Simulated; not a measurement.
# SrCl2 (Fm-3m): I_Cl, q = +1, part 2 of 2

How does the lattice of SrCl2 (Fm-3m) respond to I_Cl at charge +1, and which states lie at the filling edge? The model is a cell of 54 host atoms with 1 Cl taken out and 1 I put in.

Plane-wave PAW DFT, PBEsol; relaxation and single points of a defect supercell at fixed charge in a uniform background.

So far. Step 2 (Relaxing the atoms, PBEsol): After 60 cycles the residual stands at 4.7e-4, against 6.2e-4 at cycle 31 and a least value of 4.7e-4. The cap of 60 cycles in the input ended the loop.

## (4) Single point

Level of this step: plane-wave PAW DFT, PBEsol; single point of a charged defect supercell on the structure relaxed with PBEsol.

The relaxed structure is kept and the sampling changed to a 2×2×2 shifted mesh. This run also reports how far each state near the gap is spread, and the spin density at the nuclei.

The sampling is now a 2×2×2 shifted mesh.

Input file qp1_M1.point/input.yaml:

```yaml
crystal:
  checkpoint: "../qp1_M1.relax_smeared.run"
  host: checkpoint
total_charge: 1
basis:
  ecutwfc: 420
  xc_grid: 2
hamiltonian:
  xc: pbesol
kpoints:
  mp_grid: { grid: [2, 2, 2], shift: [0.5, 0.5, 0.5] }
magnetization:
  spin_polarized: true
  initial_magnetization: 1
  spin_locking: { lock_magnetization: hard }
scf:
  occupations: { method: fermi_dirac, width: 0.01 }
  max_iter: 60
output:
  forces: true
  eigenvalues: true
  charged_corrections:
    epsilon: 3.02
    static_epsilon: 7.8
    defect_position: [0.625, 0.416667, 0.416667]
  eigenstates: { localisation: true }
  populations: true
  efg: {}
checkpoint:
  read: "../qp1_M1.relax_smeared.run"
  write: "../qp1_M1.point.run"
  compress: false
  write_wavefunctions: false
  write_every: 100000
```

Command:

```bash
dft run input.yaml --threads 4 --pin off --max-ram 7536MiB --backend cpu --events-out ev --progress --plain --runs-dir out
```

Numbers of over 12 decimals in the logs are rounded to 6 here.

Output:

```text
[...]
crystal.checkpoint: the structure is that of <dir>, a `relax` run, at its step 9: its result, under pbesol at a charge of 1 e; 54 atoms read, 0 with a starting moment; crystal.structure_sha256 for this input is
Sr, I: output.efg is read without spin–orbit coupling, which moves field gradients at and beside such atoms by some per cent and up to a factor of two; PAW files take it under magnetization.noncollinear and magnetization.spin_orbit
[...]
Crystal: 54 atoms, lattice volume = 1483.219 Å³
Basis set: ecut = 420 eV, 29085 PW (Γ), exchange–correlation on 144×200×200 points (8 copies of the dense FFT grid, shifted against one another)
Bands: 275, of which v1, the nominal top of the filled ones, is band 221 counted from 1 (220 counted from 0)
Symmetry: 1 space group operations
[...]
k-points: 4 of 8 (time reversal used)
[...]
Stability of the state it starts from, as read at its close in the collinear treatment: not read negative (Ritz values of 1 − χ₀K, real part plus size of imaginary part, from 1.0 to 1.4, by its mixing steps under no symmetry); [...]
Starting moments: Σ|m| = 1 μB on 54 of 54 sites; this step starts from the density that it was given
[...]
iter 1 solved again at ethr=3.77e-8 eV; its pass at ethr=3.10e-3 eV (dr2=1.66e-4 eV) is discarded
[...]
SCF iter   5: F=-107558.285414 eV  HF=-107558.285414 eV  |F-HF|=1.57e-8  |Δ(HF+E_count)|=   1.40e-7  Δρ=4.89e-7 (↑3.12e-7 ↓4.89e-7)  dr2=1.80e-8  dr2_m=3.23e-10  M=1.000 μB ∫|m|=1.067 μB  ethr=1.87e-11  ⟨swp⟩=4.2  Hψ=6459  notcnv=0
SCF 1 converged in 5 iterations: F = -107558.285414 eV  dr2 = 1.80e-8
[...]
SCF converged after 5 iterations
Magnetization: 1.0000 μB (221.0000 up, 220.0000 down)
Absolute magnetization: 1.0640 μB (∫|ρ↑−ρ↓|, with the PAW one-centre terms)
[...]
Per-site moments (μB) at R_I (Å): [(0.000164629, 1.215188), (0.0017593, 1.174046), (0.000100614, 1.223981), [... 51 left out ...]
Free energy (F): -107558.285414 eV
[...]
Internal energy: -107558.285414 eV  (E = F + TS)
E sigma→0 (E₀):  -107558.285414 eV
Fermi energy:    4.049129 (↑ 6.352698, ↓ 3.982678) eV
[...]
--- Forces (eV/Å), atoms counted from 1 ---
  atom   1  Sr    -0.00696859     0.00277334    -0.00097474
  atom   2  Cl     0.00109072     0.00336964     0.00052259
  [... 2 atoms left out ...]
  atom   5  Cl     0.00065224     0.00134232     0.00175798
  [... 5 atoms left out ...]
  atom  11  Cl    -0.00292258     0.00678801    -0.00065984
  [... 1 atom left out ...]
  atom  13  Sr    -0.00143318    -0.00134853    -0.00499602
  atom  14  Cl     0.01769707     0.00815728     0.00497824
  [... 14 atoms left out ...]
  atom  29  Cl    -0.00192884     0.00300030     0.00055336
  [... 2 atoms left out ...]
  atom  32  Cl     0.00552949    -0.00626740     0.00511068
  [... 7 atoms left out ...]
  atom  40  Sr    -0.00797447    -0.00135546    -0.00188592
  [... 1 atom left out ...]
  atom  42  I     -0.00957086    -0.00270472     0.00193090
  atom  43  Sr    -0.00268222    -0.00129095     0.00152600
  [... 5 atoms left out ...]
  atom  49  Sr    -0.00185021     0.01334694     0.00683196
  [... 5 atoms left out ...]
  max |Σ_I F_I| component: 1.07e-5 eV/Å
--- PAW observables at the nuclei: V_zz in 10²¹ V/m², potentials from the cell's mean, atoms counted from 1 ---
  [... 8 lines on atoms farther from the defect left out ...]
  atom   5  Cl V_zz =    -1.044308   η = 0.8389   by run symmetry: allowed
            electrostatic potential = -1775.200484 V   contact ρ = 24016.469778 e/Å³   contact ρ_s (e/Å³): all electrons -0.010111, valence -0.009344
  [... 10 lines on atoms farther from the defect left out ...]
  atom  11  Cl V_zz =    +9.973097   η = 0.2419   by run symmetry: allowed
[...]
atom  13  Sr V_zz =    -1.106185   η = 0.1052   by run symmetry: allowed
[...]
atom  14  Cl V_zz =    -1.187361   η = 0.9007   by run symmetry: allowed
[...]
atom  29  Cl V_zz =    -1.031408   η = 0.9946   by run symmetry: allowed
[...]
atom  32  Cl V_zz =   +11.268324   η = 0.2259   by run symmetry: allowed
[...]
atom  40  Sr V_zz =    -1.066049   η = 0.2168   by run symmetry: allowed
[...]
atom  42  I  V_zz =   +79.550994   η = 0.0064   by run symmetry: allowed
[...]
atom  43  Sr V_zz =    -0.645364   η = 0.8693   by run symmetry: allowed
[...]
atom  49  Sr V_zz =    -0.800309   η = 0.2901   by run symmetry: allowed
[...]
--- Charged-cell corrections in eV (Makov–Payne, q = +1.000 e, ε = 3.020 of the electrons, 7.800 with the ions) ---
[...]
E_corr1          = +0.586238  (monopole, q²α_M/2εL)
  F Makov-Payne    = n/a  (the rows are of the electrons' constant alone; dft place-levels tells what screens the charge)
[...]
--- Band table (eV; the first three rows and the last of 8) ---
[...]
[... further k-points left out ...]
--- Löwdin populations: 54 sites ---
  site symbol       q [e]    m [muB]
     0     Sr      8.3586     0.0001
     1     Cl      7.7019     0.0019
  [... 2 atoms left out ...]
     4     Cl      7.7145     0.0020
  [... 5 atoms left out ...]
    10     Cl      7.5849     0.1891
  [... 1 atom left out ...]
    12     Sr      8.3635    -0.0000
    13     Cl      7.7148     0.0026
  [... 14 atoms left out ...]
    28     Cl      7.7122     0.0018
  [... 2 atoms left out ...]
    31     Cl      7.5669     0.2134
  [... 7 atoms left out ...]
    39     Sr      8.3639     0.0001
  [... 1 atom left out ...]
    41      I     17.1936     0.5357
    42     Sr      8.3632    -0.0001
  [... 5 atoms left out ...]
    48     Sr      8.3636     0.0001
  [... 5 atoms left out ...]
  spilling = 0.008502 (of n_electrons = 441.000000)
```

Run time: 3.4 min. Hardware: 4 threads of Arm Neoverse V2, shared host; peak memory 5.1 GiB.

Under PBEsol at a 2×2×2 shifted mesh the largest force component on this structure is 0.02 eV/Å.

From eigenstates.tsv, first k-point; energies on the run's zero. The participation number counts the atoms that a state is spread over, of 54; bands count from 0.

```csv
spin,band,energy (eV),occupation,participation,largest share on,share
down,214,3.174,1.00,24.3,Cl30,0.08
down,215,3.227,1.00,26.2,Cl23,0.07
down,216,3.297,1.00,27.8,Cl3,0.06
down,217,3.317,1.00,27.7,Cl47,0.06
down,218,3.614,1.00,6.4,I42,0.34
down,219,3.627,1.00,6.4,I42,0.34
down,220,4.304,0.00,3.2,I42,0.47
down,221,9.010,0.00,52.9,Cl15,0.03
down,222,9.131,0.00,30.2,Sr13,0.09
down,223,9.136,0.00,31.8,Sr40,0.09
down,224,9.197,0.00,35.8,Sr49,0.07
up,215,3.220,1.00,25.6,Cl23,0.07
up,216,3.286,1.00,27.8,Cl3,0.06
up,217,3.307,1.00,27.9,Cl47,0.06
up,218,3.537,1.00,8.4,I42,0.28
up,219,3.552,1.00,8.6,I42,0.28
up,220,3.799,1.00,3.8,I42,0.42
up,221,9.003,0.00,52.8,Cl15,0.03
up,222,9.107,0.00,30.7,Sr13,0.08
up,223,9.116,0.00,28.4,Sr40,0.10
up,224,9.188,0.00,34.3,Sr49,0.08
up,225,9.226,0.00,41.6,Sr49,0.06
```

Under PBEsol at the first k-point of a 2×2×2 shifted mesh, the highest filled state is spin up, spread over 4 of 54 atoms, and the lowest empty one, 0.50 eV above it, is spin down, spread over 3 of 54 atoms.

Löwdin populations of the atoms near the centre, and their excess over far atoms of the same element, which can also hold differences between inequivalent host sites (the log counts sites from 0):

```csv
atom,distance from the centre (Å),electrons,excess
I42,0.04,17.194,-
Cl32,3.08,7.567,-0.143
Cl11,3.09,7.585,-0.125
Sr40,3.23,8.364,0.005
Sr13,3.26,8.364,0.005
Sr49,3.28,8.364,0.005
Sr43,3.29,8.363,0.005
Cl29,3.49,7.712,0.003
```

The largest moments in the atoms' spheres: I42 0.40, Cl32 0.20, Cl11 0.18, Cl9 0.01, Cl21 0.01, Cl14 0.00 μB.

Contact couplings A = (2/3) μ0 ge μB gN μN ρs / (2S h), for each element's most abundant magnetic isotope:

```csv
atom,isotope,distance from the centre (Å),contact spin density (e/Å³),A (MHz)
Cl32,35Cl,3.08,0.642,41.7
I42,127I,0.04,-0.297,-39.6
Cl11,35Cl,3.09,0.583,37.9
Cl9,35Cl,6.71,0.0347,2.3
Cl21,35Cl,6.72,0.0310,2.0
Cl14,35Cl,3.50,-0.0102,-0.7
Cl5,35Cl,3.51,-0.0101,-0.7
Cl38,35Cl,3.52,-0.0101,-0.7
Cl29,35Cl,3.49,-0.0101,-0.7
Sr43,87Sr,3.29,-0.0152,0.4
```

From the caveats of place-levels on the PBEsol run of this state at a 2×2×2 shifted mesh, each cut to its opening words:

- charge +1 (1 μB): it parts from the run at its places by a charge that spreads by about 1.6 Å along one vector (1.4 Å or more is wide), by its potential at epsilon 3.02, taken [...]
- charge +1 (1 μB): its alignment with the host at atomic sites is doubtful: the mean over the far sites moves by -0.0511 eV from their farther parts to their nearer, more than [...]
- charge +1 (1 μB): its displacements don't fall off away from the defect: farther atoms stand 0.062 Å off the host's places
- charge +1 (1 μB): flagged: stability check not made

## (5) Summary of results

* charge: +1
* total moment: 1.00 μB, locked in the input
* energy gained in the first finished relaxation of this state as set up: 1.02 eV, from the randomly displaced start
* largest displacement from the ideal sites: 0.37 Å
* neighbours of I42: Cl 3.06, Cl 3.11, Sr 3.26, Sr 3.26, Sr 3.26, Sr 3.27 Å
* correction by place-levels, image charge and alignment (PBEsol): 0.34 eV
* move of I42 off its site: 0.04 Å
* highest filled state at the first k-point: spin up, spread over 4 of 54 atoms
* lowest empty state at the first k-point: 0.50 eV above it, spin down, spread over 3 of 54 atoms
* largest moment in an atom's sphere: 0.40 μB on I42
* largest contact hyperfine coupling: 42 MHz (35Cl, Cl32)

In words: At charge +1 the cell relaxes by 1.02 eV from its start (a figure that depends in part on that start) in its first finished relaxation; after the last one (PBEsol) atoms stand up to 0.37 Å from the ideal sites; at the first k-point the highest filled state is spread over 4 of 54 atoms and the lowest empty one lies 0.50 eV above it. place-levels (PBEsol) holds charge +1 at 1 μB, and puts (+1/0) at 0.29 eV above the valence top, with a gap of 5.25 eV. The energy fell by 1.016 eV from the randomly displaced start; against the sites as typed, Cl32 ends farthest off, by 0.37 Å, once the mean shift is taken out. Against a neutral run at the same places, place-levels reads the difference in charge as wide (1.56 Å where it is widest against the cell, wide from 1.38 Å); the carrier so read can be that of either run. Fixed occupations did not converge here, and a width of 0.01 eV did. What this leaves open: PBEsol makes the gap too small and tends to spread out bound carriers; spin–orbit coupling, which can matter with heavy atoms, is left out.

[Logs are printed without paths, hosts, clocks, repeated set-up lines and the standing remarks that a program may print on its own settings, such as how far it seeks lower states.]

[Hosts, paths, dates, database ids (printed as entryN), source tags and the programs' standing remarks are cut or masked in the printed files.]

[A defect's name tells the site on which it was built; relaxed atoms can leave that site.]

[For some hosts the program warned that the k-mesh of the response run may be too coarse for force constants and the static dielectric constant; such warnings are not shown here.]
